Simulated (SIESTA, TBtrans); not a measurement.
# H2 between adatoms on two Pt(111) faces, 3 x 3 cell (relaxed at zero bias, lead layers held): electron transport

The experiment to be met: platinum break junctions in hydrogen at 4.2 K show a sharp histogram peak just below 1 G0, assigned to one H2 molecule in the contact (Measurement of the conductance of a hydrogen molecule (2002), arXiv cond-mat/0208407). Aim: how much does the transmission of H2 between adatoms on two Pt(111) faces, 3 x 3 cell (relaxed at zero bias, lead layers held) hang on the level of theory, and what does each level cost? The current runs along the third cell vector; the first and last atoms are layers of the leads.

Calculated with SIESTA 5.4.2 and TBtrans 5.4.2; PBE, numerical atomic orbitals (SZP), PseudoDojo norm-conserving files converted to PSML; other levels are named step by step, in the first sound run; inputs show where later runs differ.

## 1. The structure

The cell holds 76 atoms: 74 Pt and 2 H. Its edges and angles: a = 8.422 Å, b = 8.422 Å, c = 24.570 Å, α = 90.0°, β = 90.0°, γ = 60.0°. Regions: left electrode layer, 27 atoms (27 Pt); scattering region, 22 atoms (20 Pt and 2 H); right electrode layer, 27 atoms (27 Pt). The structure's axis is c.

## 2. Relaxing the channel

Contact distances set the coupling to the leads, so they are relaxed before any transport step; the lead layers are held so that they stay copies of the electrode cell.

RELAX.fdf reads:

```
SystemLabel RELAX
NumberOfAtoms 76
NumberOfSpecies 2
%block ChemicalSpeciesLabel
  1 78 Pt
  2 1 H
%endblock ChemicalSpeciesLabel
LatticeConstant 1.0 Ang
%block LatticeVectors
  8.421642 0.000000 0.000000
  4.210821 7.293356 0.000000
  0.000000 0.000000 24.570309
%endblock LatticeVectors
AtomicCoordinatesFormat Ang
%block AtomicCoordinatesAndAtomicSpecies
  0.000000 0.000000 1.146040 1
  1.403607 2.431119 1.146040 1
  2.807214 4.862237 1.146040 1
  2.807214 0.000000 1.146040 1
  4.210821 2.431119 1.146040 1
  5.614428 4.862237 1.146040 1
  5.614428 0.000000 1.146040 1
  7.018035 2.431119 1.146040 1
  8.421642 4.862237 1.146040 1
  1.403607 0.810373 3.438121 1
  2.807214 3.241491 3.438121 1
  4.210821 5.672610 3.438121 1
  4.210821 0.810373 3.438121 1
  5.614428 3.241491 3.438121 1
  7.018035 5.672610 3.438121 1
  7.018035 0.810373 3.438121 1
  8.421642 3.241491 3.438121 1
  9.825249 5.672610 3.438121 1
  2.807214 1.620746 5.730201 1
  4.210821 4.051864 5.730201 1
  5.614428 6.482983 5.730201 1
  5.614428 1.620746 5.730201 1
  7.018035 4.051864 5.730201 1
  8.421642 6.482983 5.730201 1
  8.421642 1.620746 5.730201 1
  9.825249 4.051864 5.730201 1
  11.228856 6.482983 5.730201 1
  4.210821 2.431119 7.793074 1
  4.210821 2.431119 9.543074 2
  4.210821 2.431119 10.443074 2
  4.210821 2.431119 12.193074 1
  1.403607 0.810373 14.255946 1
  2.807214 3.241491 14.255946 1
  4.210821 5.672610 14.255946 1
  4.210821 0.810373 14.255946 1
  5.614428 3.241491 14.255946 1
  7.018035 5.672610 14.255946 1
  7.018035 0.810373 14.255946 1
  8.421642 3.241491 14.255946 1
  9.825249 5.672610 14.255946 1
  2.807214 1.620746 16.548027 1
  4.210821 4.051864 16.548027 1
  5.614428 6.482983 16.548027 1
  5.614428 1.620746 16.548027 1
  7.018035 4.051864 16.548027 1
  8.421642 6.482983 16.548027 1
  8.421642 1.620746 16.548027 1
  9.825249 4.051864 16.548027 1
  11.228856 6.482983 16.548027 1
  0.000000 0.000000 18.840108 1
  1.403607 2.431119 18.840108 1
  2.807214 4.862237 18.840108 1
  2.807214 0.000000 18.840108 1
  4.210821 2.431119 18.840108 1
  5.614428 4.862237 18.840108 1
  5.614428 0.000000 18.840108 1
  7.018035 2.431119 18.840108 1
  8.421642 4.862237 18.840108 1
  1.403607 0.810373 21.132188 1
  2.807214 3.241491 21.132188 1
  4.210821 5.672610 21.132188 1
  4.210821 0.810373 21.132188 1
  5.614428 3.241491 21.132188 1
  7.018035 5.672610 21.132188 1
  7.018035 0.810373 21.132188 1
  8.421642 3.241491 21.132188 1
  9.825249 5.672610 21.132188 1
  2.807214 1.620746 23.424269 1
  4.210821 4.051864 23.424269 1
  5.614428 6.482983 23.424269 1
  5.614428 1.620746 23.424269 1
  7.018035 4.051864 23.424269 1
  8.421642 6.482983 23.424269 1
  8.421642 1.620746 23.424269 1
  9.825249 4.051864 23.424269 1
  11.228856 6.482983 23.424269 1
%endblock AtomicCoordinatesAndAtomicSpecies
XC.Functional GGA
XC.Authors PBE
PAO.BasisSize SZP
PAO.EnergyShift 0.01 Ry
PAO.SplitNorm 0.15
Mesh.Cutoff 200 Ry
ElectronicTemperature 1000 K
Spin non-polarized
MaxSCFIterations 70
SCF.MustConverge true
SCF.DM.Tolerance 0.001
SCF.H.Tolerance 0.01 eV
SCF.Mixer.Method Pulay
SCF.Mixer.Weight 0.05
SCF.Mixer.History 10
WriteMullikenPop 1
%block kgrid.MonkhorstPack
  2 0 0 0.0
  0 2 0 0.0
  0 0 1 0.0
%endblock kgrid.MonkhorstPack
MD.TypeOfRun Broyden
MD.Steps 30
MD.MaxForceTol 0.06 eV/Ang
MD.MaxDispl 0.15 Ang
Geometry.Must.Converge false
WriteForces true
WriteMDXmol true
%block Geometry.Constraints
  atom [1 -- 27]
  atom [32 -- 76]
%endblock Geometry.Constraints
```

Run with:

```
$ OMP_NUM_THREADS=1 mpirun -n 4 siesta RELAX.fdf > relax.out
```

Log:

```text
[set-up: chosen lines alone; mixer, timer, moment and ruler lines and repeats of a warning are left out throughout]
                           *  WELCOME TO SIESTA  *
reinit: Reading from file RELAX.fdf
reinit: System Label: RELAX
Semicore shell(s) with  8 electrons included in the valence for Pt
%block PAO.Basis                 # Define Basis set
# WARNING: This information might be incomplete!
Pt                    5                    # Species label, number of l-shells
 n=5   0   1                         # n, l, Nzeta
   2.496
   1.000
 n=6   0   1                         # n, l, Nzeta
   6.393
   1.000
 n=5   1   1                         # n, l, Nzeta
   2.949
   1.000
 n=6   1   1                         # n, l, Nzeta
   6.393
   1.000
 n=5   2   1                         # n, l, Nzeta
   4.859
   1.000
H                     1                    # Species label, number of l-shells
 n=1   0   1 P   1                   # n, l, Nzeta, Polarization, NzetaPol
   5.233
   1.000
%endblock PAO.Basis
siesta: System type = bulk
initatomlists: Number of atoms, orbitals, and projectors:     76   970  2378
redata: Spin configuration                          = none
redata: Mesh Cutoff                                 =   200.0000 Ry
redata: Max. number of SCF Iter                     =       70
Total number of electrons:  1334.000000
siesta: k-grid: Number of k-points = 4
  [ 1 -- 27 ]
  [ 32 -- 76 ]
                        Begin Broyden opt. move =      0
Attempting to read DM from file... Failed...
InitMesh: MESH = 64 x 64 x 216 = 884736
InitMesh: Mesh cutoff (required, used) =   200.000   212.817 Ry
[...]
iscf     Eharris(eV)        E_KS(eV)     FreeEng(eV)     dDmax    Ef(eV) dHmax(eV)
   scf:    1  -260743.752004  -262156.213181  -262158.354486  0.679784  0.286348 75.144775
   scf:    2  -230730.934259  -253597.027953  -253598.485591  1.509409 -0.080395263.562577
   scf:    3  -261807.466301  -262767.336234  -262769.916269  1.388573 -0.306178 22.567354
   scf:    4  -261508.310978  -262453.973705  -262456.649816  1.063393 -1.465824 87.467911
   scf:    5  -261822.497705  -262158.786628  -262161.162105  0.371438 -1.618562114.627827
   scf:    6  -262255.252989  -262207.960295  -262210.355795  0.037149 -1.627155111.991882
   scf:    7  -262753.158169  -262505.340436  -262508.051765  0.402705 -1.743779 83.246337
   scf:    8  -262635.448930  -262846.682287  -262849.465486  1.183932 -2.328083 15.484672
   scf:    9  -262849.834326  -262848.693298  -262851.462274  0.013526 -2.329819 16.337219
   scf:   10  -262883.211953  -262868.955984  -262871.712756  0.061125 -2.385864 11.774133
   scf:   11  -262862.053559  -262878.330377  -262881.218549  0.101120 -2.687437  6.558538
   scf:   12  -262868.931186  -262881.227434  -262884.124060  0.038111 -2.818643  4.878622
[... 44 or more further cycles, with the geometry moves between them ...]
   scf:    2  -238771.913323  -254882.062329  -254883.720085  1.368650 -2.473857257.595799
   scf:    3  -263044.269614  -262885.589327  -262888.563029  1.366350 -2.931104  3.189788
   scf:    4  -262886.447944  -262886.506573  -262889.478863  0.006383 -2.930994  1.704831
   scf:    5  -262886.866262  -262886.710462  -262889.682379  0.001846 -2.931506  1.047569
   scf:    6  -262886.051650  -262886.690715  -262889.658997  0.013973 -2.937751  1.251436
   scf:    7  -262885.920447  -262886.355864  -262889.322350  0.014064 -2.944011  2.178661
   scf:    8  -262887.022816  -262886.759991  -262889.728363  0.002844 -2.944930  1.039285
   scf:    9  -262886.888733  -262886.881523  -262889.850756  0.003908 -2.945905  0.058524
   scf:   10  -262886.876157  -262886.880161  -262889.849442  0.002036 -2.946077  0.124866
   scf:   11  -262886.881940  -262886.881208  -262889.850618  0.000470 -2.945844  0.073482
   scf:   12  -262886.881582  -262886.881809  -262889.851184  0.000227 -2.945550  0.016697
   scf:   13  -262886.881783  -262886.881813  -262889.851228  0.000283 -2.945197  0.003966
SCF Convergence by DM+H criterion
max |DM_out - DM_in|         :     0.0002831939
max |H_out - H_in|      (eV) :     0.0039664554
SCF cycle converged after 13 iterations
[...]
siesta: E_KS(eV) =          -262886.8818
[...]
Max    0.047998    constrained
[...]
outcoor: Relaxed atomic coordinates (Ang):
[...]
siesta: Final energy (eV):
siesta:  Band Struct. =  -44248.421640
siesta:       Kinetic =   74767.009706
siesta:       Hartree =  324767.267281
siesta:         Edftu =       0.000000
siesta:       Eso     =       0.000000
siesta:    Ext. field =       0.000000
siesta:         Exch. =  -44887.296967
siesta:         Corr. =   -2895.301084
siesta:     Bulk bias =       0.000000
siesta:   Exch.-corr. =  -47782.598051
siesta:  Ion-electron = -734315.923442
siesta:       Ion-ion =  119677.362693
siesta:       Ekinion =       0.000000
siesta: D3 dispersion =       0.000000
siesta:         Total = -262886.881813
siesta:         Fermi =      -2.945197
[...]
WARNING: BASIS_ENTHALPY and BASIS_HARRIS_ENTHALPY files are deprecated. They will be removed in future releases.
[...]
Job completed
Job completed
```

Wall time 8.4 min (4 MPI ranks of Arm Neoverse V2, shared host); peak memory 1.1 GiB.

Relaxation path:

```
step  energy less that of the first step (eV)
   1                                   0.0000
   2                                  -0.1885
   3                                  -0.2822
```

The atoms that moved most (Å):

```
atom     dx     dy      dz  length
 H30  0.000  0.000   0.153   0.153
 H29  0.000  0.000  -0.152   0.152
Pt31  0.000  0.000   0.054   0.054
Pt28  0.000  0.000  -0.053   0.053
```

This step gave:

| Item | Value |
| --- | --- |
| free energy | -262889.8512 eV |
| Fermi energy | -2.945 eV |
| orbitals | 970 |
| largest force component on a free atom | 0.04800 eV/Å |
| geometry steps | 4 |

The path lists 3 of the run's 4 geometries; the energy of the last one is missing from the table. From the first geometry to the last the energy changes by -0.310 eV.

## 3. One principal layer of the lead

This step: PBE, numerical atomic orbitals (SZP), PseudoDojo norm-conserving files converted to PSML; periodic bulk run (SIESTA 5.4.2).

System of this step: principal layer of the lead. It takes space group Fm-3m (No. 225, cubic). The conventional cell has a = 3.970 Å, b = 3.970 Å, c = 3.970 Å, α = 90.00°, β = 90.00°, γ = 90.00°. Nearest to Pt lie 12 Pt at 2.81 Å.

The half-infinite leads enter through self-energies, which come from the Hamiltonian of one bulk principal layer. This run also gives the lead's Fermi level, to which the junction is matched.

ELEC.fdf reads:

```
SystemLabel ELEC
NumberOfAtoms 27
NumberOfSpecies 2
%block ChemicalSpeciesLabel
  1 78 Pt
  2 1 H
%endblock ChemicalSpeciesLabel
LatticeConstant 1.0 Ang
%block LatticeVectors
  8.421642 0.000000 0.000000
  4.210821 7.293356 0.000000
  0.000000 0.000000 6.876242
%endblock LatticeVectors
AtomicCoordinatesFormat Ang
%block AtomicCoordinatesAndAtomicSpecies
  0.000000 0.000000 1.146040 1
  1.403607 2.431119 1.146040 1
  2.807214 4.862237 1.146040 1
  2.807214 0.000000 1.146040 1
  4.210821 2.431119 1.146040 1
  5.614428 4.862237 1.146040 1
  5.614428 0.000000 1.146040 1
  7.018035 2.431119 1.146040 1
  8.421642 4.862237 1.146040 1
  1.403607 0.810373 3.438121 1
  2.807214 3.241491 3.438121 1
  4.210821 5.672610 3.438121 1
  4.210821 0.810373 3.438121 1
  5.614428 3.241491 3.438121 1
  7.018035 5.672610 3.438121 1
  7.018035 0.810373 3.438121 1
  8.421642 3.241491 3.438121 1
  9.825249 5.672610 3.438121 1
  2.807214 1.620746 5.730201 1
  4.210821 4.051864 5.730201 1
  5.614428 6.482983 5.730201 1
  5.614428 1.620746 5.730201 1
  7.018035 4.051864 5.730201 1
  8.421642 6.482983 5.730201 1
  8.421642 1.620746 5.730201 1
  9.825249 4.051864 5.730201 1
  11.228856 6.482983 5.730201 1
%endblock AtomicCoordinatesAndAtomicSpecies
XC.Functional GGA
XC.Authors PBE
PAO.BasisSize SZP
PAO.EnergyShift 0.01 Ry
PAO.SplitNorm 0.15
Mesh.Cutoff 250 Ry
ElectronicTemperature 300 K
Spin non-polarized
MaxSCFIterations 200
SCF.MustConverge true
SCF.DM.Tolerance 0.0001
SCF.H.Tolerance 0.001 eV
SCF.Mixer.Method Pulay
SCF.Mixer.Weight 0.05
SCF.Mixer.History 10
WriteMullikenPop 1
%block kgrid.MonkhorstPack
  3 0 0 0.0
  0 3 0 0.0
  0 0 14 0.0
%endblock kgrid.MonkhorstPack
Diag.ParallelOverK true
TS.HS.Save true
TS.DE.Save true
```

Run with:

```
$ OMP_NUM_THREADS=1 mpirun -n 4 siesta ELEC.fdf > periodic.lead.out
```

Log:

```text
[set-up: chosen lines alone; mixer, timer, moment and ruler lines and repeats of a warning are left out throughout]
                           *  WELCOME TO SIESTA  *
reinit: Reading from file ELEC.fdf
reinit: System Label: ELEC
Semicore shell(s) with  8 electrons included in the valence for Pt
%block PAO.Basis                 # Define Basis set
# WARNING: This information might be incomplete!
Pt                    5                    # Species label, number of l-shells
 n=5   0   1                         # n, l, Nzeta
   2.496
   1.000
 n=6   0   1                         # n, l, Nzeta
   6.393
   1.000
 n=5   1   1                         # n, l, Nzeta
   2.949
   1.000
 n=6   1   1                         # n, l, Nzeta
   6.393
   1.000
 n=5   2   1                         # n, l, Nzeta
   4.859
   1.000
H                     1                    # Species label, number of l-shells
 n=1   0   1 P   1                   # n, l, Nzeta, Polarization, NzetaPol
   5.233
   1.000
%endblock PAO.Basis
siesta: System type = bulk
initatomlists: Number of atoms, orbitals, and projectors:     27   351   864
redata: Spin configuration                          = none
redata: Mesh Cutoff                                 =   250.0000 Ry
redata: Max. number of SCF Iter                     =      200
Total number of electrons:   486.000000
siesta: k-grid: Number of k-points = 68
Attempting to read DM from file... Failed...
InitMesh: MESH = 72 x 72 x 72 = 373248
InitMesh: Mesh cutoff (required, used) =   250.000   269.347 Ry
[...]
iscf     Eharris(eV)        E_KS(eV)     FreeEng(eV)     dDmax    Ef(eV) dHmax(eV)
   scf:    1   -95848.137354   -95884.582461   -95884.681098  0.682206  0.496857  7.724562
   scf:    2   -95892.780430   -95888.712330   -95888.811307  0.016221  0.284649  7.123849
   scf:    3   -95926.729194   -95912.884741   -95913.001037  0.149248 -2.229635  0.241630
   scf:    4   -95912.632962   -95912.823962   -95912.939451  0.014785 -1.967683  0.546294
   scf:    5   -95913.002762   -95912.921680   -95913.038725  0.007637 -2.090298  0.206142
   scf:    6   -95912.952314   -95912.938969   -95913.056242  0.002711 -2.139750  0.061328
   scf:    7   -95912.941450   -95912.940339   -95913.057578  0.001189 -2.155388  0.019893
   scf:    8   -95912.940383   -95912.940361   -95913.057602  0.000034 -2.156011  0.018256
   scf:    9   -95912.940414   -95912.940388   -95913.057628  0.000035 -2.156590  0.016651
   scf:   10   -95912.940535   -95912.940465   -95913.057705  0.000127 -2.158791  0.010664
   scf:   11   -95912.940547   -95912.940513   -95913.057755  0.000188 -2.162118  0.001733
   scf:   12   -95912.940515   -95912.940515   -95913.057756  0.000038 -2.162773  0.000052
SCF Convergence by DM+H criterion
max |DM_out - DM_in|         :     0.0000379722
max |H_out - H_in|      (eV) :     0.0000515860
SCF cycle converged after 12 iterations
[...]
siesta: E_KS(eV) =           -95912.9405
[...]
Max    0.000010    constrained
[...]
siesta: Final energy (eV):
siesta:  Band Struct. =  -15829.867903
siesta:       Kinetic =   27268.231969
siesta:       Hartree =   14294.165126
siesta:         Edftu =       0.000000
siesta:       Eso     =       0.000000
siesta:    Ext. field =       0.000000
siesta:         Exch. =  -16374.371225
siesta:         Corr. =   -1059.555863
siesta:     Bulk bias =       0.000000
siesta:   Exch.-corr. =  -17433.927088
siesta:  Ion-electron =  -59194.525492
siesta:       Ion-ion =  -60846.885030
siesta:       Ekinion =       0.000000
siesta: D3 dispersion =       0.000000
siesta:         Total =  -95912.940515
siesta:         Fermi =      -2.162773
[...]
WARNING: BASIS_ENTHALPY and BASIS_HARRIS_ENTHALPY files are deprecated. They will be removed in future releases.
[...]
Mulliken Atomic Populations:
Atom #   charge [q] valence [e]  Species
     1     0.000000   18.000000  Pt
     2    -0.000000   18.000000  Pt
     3     0.000000   18.000000  Pt
     4     0.000000   18.000000  Pt
     5    -0.000000   18.000000  Pt
     6     0.000000   18.000000  Pt
     7     0.000000   18.000000  Pt
     8    -0.000000   18.000000  Pt
     9     0.000000   18.000000  Pt
    10    -0.000000   18.000000  Pt
    11    -0.000000   18.000000  Pt
    12     0.000000   18.000000  Pt
    13    -0.000000   18.000000  Pt
    14    -0.000000   18.000000  Pt
    15     0.000000   18.000000  Pt
    16    -0.000000   18.000000  Pt
    17    -0.000000   18.000000  Pt
    18     0.000000   18.000000  Pt
    19    -0.000000   18.000000  Pt
    20    -0.000000   18.000000  Pt
    21     0.000000   18.000000  Pt
    22    -0.000000   18.000000  Pt
    23    -0.000000   18.000000  Pt
    24     0.000000   18.000000  Pt
    25    -0.000000   18.000000  Pt
    26    -0.000000   18.000000  Pt
    27     0.000000   18.000000  Pt
--------------------
 Total     0.000000
[...]
Job completed
Job completed
```

Elapsed: 49 s, on 4 MPI ranks; peak memory 0.9 GiB.

This step gave:

```
free energy                                    : -95913.0578 eV
Fermi energy                                   : -2.163 eV
orbitals                                       : 351
largest coupling past the next principal layer : 0 eV
```

SIESTA lists orbital radii in bohr. The longest on the lead's atoms, 6.39 bohr, is 3.38 Å, so two such orbitals overlap up to 6.77 Å; the nearest atoms of layers two apart are 9.31 Å apart. The projectors of the pseudopotentials let the Hamiltonian reach a little farther than the overlap.

The open system couples each principal layer to its neighbours alone. The stored Hamiltonian has no element past the next layer.

(Continued in part 2 of 3.)

[Logs are printed without paths, hosts, clocks, repeated set-up lines and the standing remarks that a program may print on its own settings, such as how far it seeks lower states.]

[Hosts, paths, dates, database ids (printed as entryN), source tags and the programs' standing remarks are cut or masked in the printed files.]

[The hand estimate by Mott's formula is printed only where it lies within 25 % of the full integral.]
